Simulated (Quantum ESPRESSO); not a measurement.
Consider RbCl, space group Fm-3m.

```
Rb Cl
1.0
     0.00000    3.27400    3.27400
     3.27400    0.00000    3.27400
     3.27400    3.27400    0.00000
Rb Cl
1 1
Direct
  0.00000 0.00000 0.00000
  0.50000 0.50000 0.50000
```

Method: DFT PBEsol, scalar-relativistic, plane waves, PseudoDojo norm-conserving pseudopotentials (Quantum ESPRESSO 7.5). Run with cutoff 58 Ry, 6×6×6 k-mesh, fixed occupations, response threshold 1.00e-16, field response on, q point (0, 0, 0). The continuum model cannot tell whether a carrier traps itself on a few atoms, as holes do in many halides and oxides. Semilocal functionals usually give gaps that are too small, and light masses that are too light along with them. Spin–orbit coupling is left out, which can shift and split bands of the heavier elements.

The database entry behind the starting cell differs from later determinations by our own check (about 0.5 % short), so it need not match the best structure at ambient conditions.

**Question.** Predict the Born charge (rows field, columns displacement), before the sum rule.

Neutrality makes the Born charges add up to zero. The most electronegative element, Cl, alone carries negative charge. Mean Born charge (rows field, columns displacement), before the sum rule: Rb1 1.17, Cl2 -1.17 e.

Born charge (rows field, columns displacement), before the sum rule (e), principal values of the symmetric part by kind of site:

```
atom  atoms with these values    low  middle   high   mean
 Rb1                        1   1.17    1.17   1.17   1.17
 Cl2                        1  -1.17   -1.17  -1.17  -1.17
```

In full for Cl2:

```
-1.17  0.00  0.00
 0.00 -1.17  0.00
 0.00  0.00 -1.17
```

Measured cost of this study's runs, whether or not they are used above (RbCl, 2 atoms), on shared hosts:

| program | run | level | k-mesh | cutoff | dense mesh | hardware | runs | wall time |
| --- | --- | --- | --- | --- | --- | --- | --- | --- |
| Quantum ESPRESSO's pw.x | SCF | PBEsol | 6×6×6 | 35 Ry to 58 Ry | – | 4 MPI ranks of Intel Xeon 6975P-C (Granite Rapids) | 11 | 2.8 to 7.1 s each |
| Quantum ESPRESSO's pw.x | states at fixed density | PBEsol | 14×14×14 to 18×18×18 | 35 Ry to 58 Ry | 14×14×14 to 18×18×18 | 4 MPI ranks of Intel Xeon 6975P-C (Granite Rapids) | 4 | 8.2 to 35 s each |
| Quantum ESPRESSO's pw.x | bands at fixed density | PBEsol | – | 35 Ry to 58 Ry | – | 4 MPI ranks of Intel Xeon 6975P-C (Granite Rapids) | 10 | 1.7 to 20 s each |
| Quantum ESPRESSO's ph.x | phonons by linear response | PBEsol | 6×6×6 | 58 Ry | – | 4 MPI ranks of Intel Xeon 6975P-C (Granite Rapids) | 1 | 53 s |
| Quantum ESPRESSO's dynmat.x | zone-centre modes, IR and Raman | PBEsol | 6×6×6 | 58 Ry | – | 1 thread of Intel Xeon 6975P-C (Granite Rapids) | 2 | 0.72 to 0.79 s each |
| Quantum ESPRESSO's pw.x | SCF | LDA | 6×6×6 | 58 Ry | – | 4 MPI ranks of Intel Xeon 6975P-C (Granite Rapids) | 7 | 3.7 to 6.4 s each |
| Quantum ESPRESSO's pw.x | states at fixed density | LDA | 14×14×14 | 58 Ry | 14×14×14 | 4 MPI ranks of Intel Xeon 6975P-C (Granite Rapids) | 1 | 15 s |
| Quantum ESPRESSO's pw.x | bands at fixed density | LDA | – | 58 Ry | – | 4 MPI ranks of Intel Xeon 6975P-C (Granite Rapids) | 7 | 1.6 to 18 s each |
| Quantum ESPRESSO's pw.x | SCF | PBE | 6×6×6 | 45 Ry to 58 Ry | – | 4 MPI ranks of Intel Xeon 6975P-C (Granite Rapids) | 8 | 4.2 to 7.4 s each |
| Quantum ESPRESSO's pw.x | states at fixed density | PBE | 14×14×14 | 45 Ry to 58 Ry | 14×14×14 | 4 MPI ranks of Intel Xeon 6975P-C (Granite Rapids) | 2 | 9.8 to 17 s each |
| Quantum ESPRESSO's pw.x | bands at fixed density | PBE | – | 45 Ry to 58 Ry | – | 4 MPI ranks of Intel Xeon 6975P-C (Granite Rapids) | 8 | 1.6 to 18 s each |
| Quantum ESPRESSO's pw.x | SCF | PBEsol, spin-orbit | 6×6×6 | 58 Ry | – | 4 MPI ranks of Intel Xeon 6975P-C (Granite Rapids) | 1 | 15 s |
| Quantum ESPRESSO's pw.x | states at fixed density | PBEsol, spin-orbit | 14×14×14 | 58 Ry | 14×14×14 | 4 MPI ranks of Intel Xeon 6975P-C (Granite Rapids) | 1 | 68 s |
| Quantum ESPRESSO's pw.x | bands at fixed density | PBEsol, spin-orbit | – | 58 Ry | – | 4 MPI ranks of Intel Xeon 6975P-C (Granite Rapids) | 1 | 81 s |
| Quantum ESPRESSO's pw.x | cell relaxation | PBEsol | 6×6×6 | 58 Ry | – | 4 MPI ranks of Intel Xeon 6975P-C (Granite Rapids) | 1 | 14 s |
| Quantum ESPRESSO's pw.x | SCF (altered settings) | PBEsol | 6×6×6 | 14 Ry | – | 4 MPI ranks of Intel Xeon 6975P-C (Granite Rapids) | 1 | 1.4 s |
| Quantum ESPRESSO's pw.x | states at fixed density (altered settings) | PBEsol | 14×14×14 | 14 Ry | 14×14×14 | 4 MPI ranks of Intel Xeon 6975P-C (Granite Rapids) | 1 | 2.9 s |
| Quantum ESPRESSO's pw.x | bands at fixed density (altered settings) | PBEsol | – | 14 Ry | – | 4 MPI ranks of Intel Xeon 6975P-C (Granite Rapids) | 1 | 4 s |

Each time is that of one step. Some steps read the files of earlier runs, which need not all be listed here.

[Launcher and loader lines and one remark on files are left out of these logs.]

[Logs are printed without paths, hosts, clocks, repeated set-up lines and the standing remarks that a program may print on its own settings, such as how far it seeks lower states.]

[Hosts, paths, dates, database ids (printed as entryN), source tags and the programs' standing remarks are cut or masked in the printed files.]
